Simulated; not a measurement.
# Where B_i (void) puts its levels in the gap of C (Fd-3m)

Charge states of B_i (void) in C (Fd-3m), set against the band edges. Model: a cell of 128 host atoms with 1 B put in.

Main program and level: unnamed code; place-levels on PBEsol runs: charge-transition levels and formation energies with image-charge correction and potential alignment at the atomic sites; PAW set soft_1.

Experimental background.

For C, diamond (bulk crystal), “Fermi level pinning by defects can explain the large reported carbon 1s binding energy variations in diamond” (2019, arxiv:1902.02958) quotes earlier work: band gap (band gap, experimental literature value) 5.5 eV [literature value quoted in passing in the introduction; temperature not stated].

### 1. The structure

The cell holds 129 atoms: 128 C and 1 B. Cell: a = 10.052 Å, b = 10.052 Å, c = 10.052 Å, α = 60.0°, β = 60.0°, γ = 60.0°. It derives from C (space group Fd-3m). Nearest the centre at fractional (0.188, 0.688, 0.688): B129 at 0.00 Å, C61 at 1.54 Å, C55 at 1.54 Å, C31 at 1.54 Å, C63 at 1.54 Å, C54 at 1.78 Å, C56 at 1.78 Å, C62 at 1.78 Å.

Known beforehand: the electronic dielectric constant, 5.87, and the static one, 5.87, from a response run on this crystal (DFPT, PBEsol) at that run's own cell.

The cell's shortest repeat is 10.1 Å.

### 2. The runs of each charge state

Levels follow from differences of total energies between charge states, each relaxed by itself.

Random displacements of about 0.05 Å break the site symmetry at the start, so that the relaxation can reach a distorted minimum if there is one. Forces are taken at one point at (¼, ¼, ¼). The cell holds 1 electron more than the neutral one, with a uniform background that keeps it neutral on the whole.

The sampling was tested on the host first: at the k-points planned (1x1x1 shifted 0.25 0.25 0.25) its energy lies 0.034 eV an atom from the dense-mesh value, so the final energies take a denser sampling.

One state's input; the others differ in charge, spin, start and seed, and in occupations where the table says so.

qm1.relax/input.yaml reads:

```yaml
crystal:
  lattice:
    - [0.0, 1.77688093, 1.77688093]
    - [1.77688093, 0.0, 1.77688093]
    - [1.77688093, 1.77688093, 0.0]
  atoms:
    - { symbol: C, position: [0.0, 0.0, 0.0] }
    - { symbol: C, position: [0.25, 0.25, 0.25] }
  supercell: [4, 4, 4]
  defects: [{ interstitial: { symbol: B, position: [0.1875, 0.6875, 0.6875] } }]
total_charge: -1
basis:
  ecutwfc: 420
  xc_grid: 2
hamiltonian:
  xc: pbesol
  pseudopotentials: { kind: paw, paw: { folder: soft_1 }, xc_functional: pbe }
kpoints:
  mp_grid: { grid: [1, 1, 1], shift: [0.25, 0.25, 0.25] }
scf:
  occupations: { method: fixed }
  max_iter: 60
output:
  forces: true
  charged_corrections: { epsilon: 5.87, static_epsilon: 5.87 }
relax:
  f_tol: 0.02
  max_steps: 80
  random_displacement: { amplitude: 0.05, seed: 9365 }
checkpoint:
  write: "../qm1.relax.run"
  compress: false
  write_wavefunctions: true
  write_every: 100000
```

Command:

```console
dft run input.yaml --threads 4 --pin off --max-ram 7536MiB --backend cpu --events-out ev --progress --plain --runs-dir out
```

Defect states can disperse in a cell of this size, so the energy is taken again at a 2×2×2 shifted mesh, on the relaxed structure.

The run of this state that the levels use, under PBEsol:

qm1.point/input.yaml reads:

```yaml
crystal:
  checkpoint: "../qm1.relax.run"
  host: checkpoint
total_charge: -1
basis:
  ecutwfc: 420
  xc_grid: 2
hamiltonian:
  xc: pbesol
  pseudopotentials: { kind: paw, paw: { folder: soft_1 }, xc_functional: pbe }
kpoints:
  mp_grid: { grid: [2, 2, 2], shift: [0.5, 0.5, 0.5] }
scf:
  occupations: { method: fermi_dirac, width: 0.01 }
  max_iter: 60
output:
  forces: true
  eigenvalues: true
  charged_corrections:
    epsilon: 5.87
    static_epsilon: 5.87
    defect_position: [0.1875, 0.6875, 0.6875]
  eigenstates: { localisation: true }
  populations: true
  band_densities: [{ bands: [v1, v1] }, { bands: [c1, c1] }]
  write_density: true
  write_potential: true
  volumetric_format: npy
checkpoint:
  read: "../qm1.relax.run"
  write: "../qm1.point.run"
  compress: false
  write_wavefunctions: false
  write_every: 100000
```

Relaxations under PBEsol at one point at (¼, ¼, ¼); times on 4 threads of Arm Neoverse V1, shared host:

```csv
charge,moment (μB),occupations,outcome,steps,largest displacement against the far atoms (Å),time
−1,0,fixed,converged,15,0.87,3.9 min
0,1,fixed,converged,15,1.10,9.2 min
+1,0,fixed,converged,23,1.26,5.4 min
+2,1,fixed,converged,21,0.77,12 min
```

Single points under PBEsol at a 2×2×2 shifted mesh; times on 4 threads of Arm Neoverse V1, shared host:

```csv
charge,moment (μB),occupations,outcome,time
−1,0,fermi-dirac,converged,2.3 min
0,1,fermi-dirac,converged,4.8 min
+1,0,fermi-dirac,converged,2.2 min
+2,1,fermi-dirac,converged,5 min
```

Distances (Å) from B129 to the nearest atoms after relaxation with PBEsol:

```csv
charge,moment (μB),1.,2.,3.,4.,5.,6.
−1,0,C 1.47,C 1.48,C 1.55,C 1.55,C 2.00,C 2.00
0,1,C 1.34,C 1.45,C 1.45,C 2.18,C 2.18,C 2.18
+1,0,C 1.33,C 1.46,C 1.46,C 2.15,C 2.15,C 2.16
+2,1,C 1.57,C 1.57,C 1.57,C 1.57,C 1.57,C 1.57
```

### 3. Placing the levels, PBEsol

A charged cell interacts with its images and the background, and its potential has another zero than the host's. place-levels removes the first by a point-charge model, screened by the static dielectric constant since the ions have relaxed around the charge, and the second by comparing potentials at atoms far from the defect.

The host is a run of the defect-free crystal in the same cutoffs, grids and k-points, so that basis and sampling errors cancel in part in the differences. The host is run in a cell of 2 atoms on a matching mesh. Its band edges are searched through the zone by a band path, so the gap is smaller than, or equal to, that on the mesh. Chemical potentials are energies per atom of B (alpha-rhombohedral (B12)), run with the same functional and cutoff.

levels.point.yaml reads:

```yaml
host:
  run: host.point.run
states: [qm1.point.run, q0_M1.point.run, qp1.point.run, qp2_M1.point.run]
geometry_from:
  qm1.point.run: qm1.relax.run
  q0_M1.point.run: q0_M1.relax.run
  qp1.point.run: qp1.relax.run
  qp2_M1.point.run: qp2_M1.relax.run
  host.point.run: host.relax.run
chemical_potentials:
  B:
    energy: -152.669504
    dataset: <sha256 of the dataset>
epsilon: 5.87
static_epsilon: 5.87
vertical:
  - { from: qm1.point.run, to: qm1.point_neutral.run }
  - { from: qp1.point.run, to: qp1.point_neutral.run }
  - { from: qp2_M1.point.run, to: qp2_M1.point_neutral.run }
```

Command:

```console
dft place-levels levels.point.yaml -- --threads 4 --pin off --max-ram 7536MiB
```

Numbers of over 12 decimals in the logs are rounded to 6 here.

The program printed:

```text
[... repeated set-up lines and file paths are left out, and long positions are rounded to six places ...]
(+2/+1) 1.140 eV beneath the valence edge, in the valence band
(+1/0) 1.158 eV above the valence edge, 2.862 eV under the conduction edge
(0/-1) 3.961 eV above the valence edge, 0.059 eV under the conduction edge
formation energy of charge +2: +11.194 eV with the Fermi level at the valence edge
formation energy of charge +1: +10.054 eV with the Fermi level at the valence edge
formation energy of charge 0: +11.212 eV with the Fermi level at the valence edge
formation energy of charge -1: +15.173 eV with the Fermi level at the valence edge
vertical -1 to 0: no energy, since no alignment is typed
  the change from vertical[0].from (qm1.point.run) to vertical[0].to (qm1.point_neutral.run): by its potential at epsilon 5.87 it stands at 0.280 0.555 0.660, with an rms radius of about 1.7 Å (1.2 1.1 0.8 Å across the planes of the cell's vectors); [...]
vertical +1 to 0: no energy, since no alignment is typed
  the change from vertical[1].from (qp1.point.run) to vertical[1].to (qp1.point_neutral.run): by its potential at epsilon 5.87 it stands at 0.287 0.787 0.732, with an rms radius of about 1.5 Å (0.9 0.9 0.8 Å across the planes of the cell's vectors); [...]
vertical +2 to 0: no energy, since no alignment is typed
  the change from vertical[2].from (qp2_M1.point.run) to vertical[2].to (qp2_M1.point_neutral.run): by its potential at epsilon 5.87 it stands at 0.280 0.656 0.656, with an rms radius of about 2.4 Å (1.4 1.4 1.4 Å across the planes of the cell's vectors); [...]
  edges by pbesol, gap 4.020 eV; the host is sampled to repeats of 20.10 Å
  the defect's cells are sampled to repeats of 20.10 Å, like sampling
  charge +2: -31742.1454 eV with its correction of +1.738 eV, at epsilon 5.87, aligned at sites: +0.0594 eV, mean over 46 atomic sites at or beyond 5.03 Å from the defect at [0.1875, 0.6875, 0.6875], with -0.000001 for the charge's moments and without [...]
  charge +1: -31729.7512 eV with its correction of +0.459 eV, at epsilon 5.87, aligned at sites: +0.0638 eV, mean over 46 atomic sites at or beyond 5.03 Å from the defect at [0.1875, 0.6875, 0.6875], with -0.000001 for the charge's moments and without [...]
  charge 0: +0.000 eV for its dipole among its images, +0.022 omitted
  charge -1: -31697.5652 eV with its correction of +0.249 eV, at epsilon 5.87, aligned at sites: +0.1462 eV, mean over 46 atomic sites at or beyond 5.03 Å from the defect at [0.1875, 0.6875, 0.6875], with -0.000000 for the charge's moments and without [...]
  of states[3] (qp2_M1.point.run): it parts from the run that its charge is read beside by 2 carriers, of which the mean alone is read, by its potential at epsilon 5.87, taken for that of held ions (one typed too small widens it): that is narrow, but one of [...]
  of states[1] (q0_M1.point.run): its displacements don't fall off away from the defect: farther atoms stand 0.011 Å off the host's places. [...]
  of vertical[2].from (qp2_M1.point.run): it parts from the run that its charge is read beside by 2 carriers, of which the mean alone is read, by its potential at epsilon 5.87, taken for that of held ions (one typed too small widens it): that is narrow, but [...]
  vertical[2].to (qp2_M1.point_neutral.run): levels filled in part (TS 0.004 eV): its energy is of no whole electron's
  of vertical[2].to (qp2_M1.point_neutral.run): it set out from the moments of a save, which an earlier run chose (saved_moments_taken); [...]
```

Elapsed: 0.83 s, on 4 threads of Arm Neoverse V1, shared host.

Levels between the charges placed, in eV above the valence top:

```csv
,gap (eV),(+2/+1),(+1/0),(0/−1)
PBEsol,4.02,-1.14,1.16,3.96
```

Corrections by state:

```csv
charge,moment (μB),image terms and alignment (eV),band filling (eV),ε used,"over the lowest of its charge, as the program ranks them, band filling apart (eV)"
+2,1.0,1.738,-,5.87,0.000
+1,0.0,0.459,-,5.87,0.000
0,1.0,0.000,-,-,0.000
−1,0.0,0.249,-,5.87,0.000
```

The charged structures listed were also run neutral, and place-levels reads from each pair, by the potential or the spins, how wide the charge is by which they differ; that can be the carrier of either run.

```csv
charge,rms radius (Å),spread where it is widest against the cell (Å),wide from (Å),reading
+2,2.4,1.39,1.42,narrow
+1,1.5,0.86,1.42,narrow
−1,1.7,1.15,1.42,narrow
```

The neutral runs of these pairs need not share the spin of the lowest neutral state, and very wide values only mean spread over the cell.

From the program's caveats on the states, each cut to its opening words:

- charge +2 (1 μB): it parts from the run that its charge is read beside by 2 carriers, of which the mean alone is read, by its potential at epsilon 5.87, taken for that of held [...]
- charge 0 (1 μB): its displacements don't fall off away from the defect: farther atoms stand 0.011 Å off the host's places

Chemical potentials of the elements' reference phases, run alike. Formation energy by charge state (elemental references; gap 4.02 eV):

```csv
charge,at valence top (eV),at conduction bottom (eV),correction included (eV)
+2,11.19,19.23,1.74
+1,10.05,14.07,0.46
0,11.21,11.21,0.00
−1,15.17,11.15,0.25
```

```tsv
Fermi level (eV)	lowest formation energy (eV)
0.00	10.05
0.37	10.42
0.73	10.78
1.10	11.15
1.46	11.21
1.83	11.21
2.19	11.21
2.56	11.21
2.92	11.21
3.29	11.21
3.65	11.21
4.02	11.15
```

### 4. Effect of the sampling

The relaxations' own energies give the levels at their sampling, for comparison.

levels.relax_mesh.yaml reads:

```yaml
host:
  run: host.relax.run
states: [qm1.relax.run, q0_M1.relax.run, qp1.relax.run, qp2_M1.relax.run]
chemical_potentials:
  B:
    energy: -152.669504
    dataset: <sha256 of the dataset>
```

Command:

```console
dft place-levels levels.relax_mesh.yaml -- --threads 4 --pin off --max-ram 7536MiB
```

The program printed:

```text
(+2/+1) 1.208 eV beneath the valence edge, in the valence band
(+1/0) 0.980 eV above the valence edge, 3.031 eV under the conduction edge
(0/-1) 3.813 eV above the valence edge, 0.198 eV under the conduction edge
formation energy of charge +2: +11.226 eV with the Fermi level at the valence edge
formation energy of charge +1: +10.018 eV with the Fermi level at the valence edge
formation energy of charge 0: +10.998 eV with the Fermi level at the valence edge
formation energy of charge -1: +14.811 eV with the Fermi level at the valence edge
  edges by pbesol, gap 4.011 eV; the host is sampled to repeats of 10.05 Å
[... the lines on each state left out ...]
```

Elapsed: 0.24 s, on 4 threads.

Levels between neighbouring charges, in eV above the valence top:

```csv
,gap (eV),(+2/+1),(+1/0),(0/−1)
"one point at (¼, ¼, ¼)",4.01,-1.21,0.98,3.81
a 2×2×2 shifted mesh,4.02,-1.14,1.16,3.96
```

Going from one point at (¼, ¼, ¼) to a 2×2×2 shifted mesh moves the levels that carry no band-filling term by up to 0.18 eV and formation energies against the elements by up to 0.36 eV.

### 5. Results

- gap of the host: 4.02 eV (PBEsol)
- level (plus 2/plus 1): 1.14 eV below the valence top
- level (plus 1/0): 1.16 eV above the valence top
- level (0/minus 1): 3.96 eV above the valence top
- lowest of the charges placed, just above the valence top (0.02 eV): +1
- lowest of the charges placed, just below the conduction bottom (0.02 eV): −1
- lowest formation energy at mid-gap of the charges run, elemental references: 11.21 eV

Of the charges placed (−1, 0, +1 and +2), the lowest changes at 1.16 eV (+1/0) and 3.96 eV (0/−1) above the valence top, in a gap of 4.02 eV. (0/−1) lies nearer to a band edge than the share of the finite-size correction in it (0.25 eV), and that correction holds for a localised charge alone. (0/−1) lies 0.06 eV from a band edge, less than the doubt on such levels. Charges below −1 were not placed, so these runs say nothing of levels that involve them. States placed: +2 at 1 μB; +1 at 0 μB; 0 at 1 μB; −1 at 0 μB. Other spin states or structures, where not listed, weren't placed. Corrections reach 1.7 eV, so the cell is small for these charges and their levels are rough. At charge −1, 0 and +1 the atom put in ends up to 1.3 Å from its starting place, so the name tells the start alone and the levels can join different sites. B is taken at its element; compounds, which aren't counted here, bound the chemical potentials and would shift these formation energies. Going from one point at (¼, ¼, ¼) to a 2×2×2 shifted mesh moves the levels that carry no band-filling term by up to 0.18 eV and formation energies against the elements by up to 0.36 eV. Limits: PBEsol makes the gap too small and tends to spread out bound carriers; force components of up to 0.24 eV/Å remain in a run at the final settings.

Calculation against experiment:

```
                             quantity  measured           PBEsol
band gap (least gap of the host) (eV)       5.5  4.02 (-1.48 eV)
```

Measured values from arxiv:1902.02958 (2019).

How well it matches: The band gap is off by -1.48 eV: a clear miss. Local and semilocal functionals usually give gaps below the measured ones. Zero-point and thermal motion shift the measured gap.

[Logs are printed without paths, hosts, clocks, repeated set-up lines and the standing remarks that a program may print on its own settings, such as how far it seeks lower states.]

[Hosts, paths, dates, database ids (printed as entryN), source tags and the programs' standing remarks are cut or masked in the printed files.]

[Where a table of states has a column of steps, it counts the stored structures, which are thinned; the runs took as many ionic steps or more.]

[A defect's name tells the site on which it was built; relaxed atoms can leave that site.]

[For some hosts the program warned that the k-mesh of the response run may be too coarse for force constants and the static dielectric constant; such warnings are not shown here.]
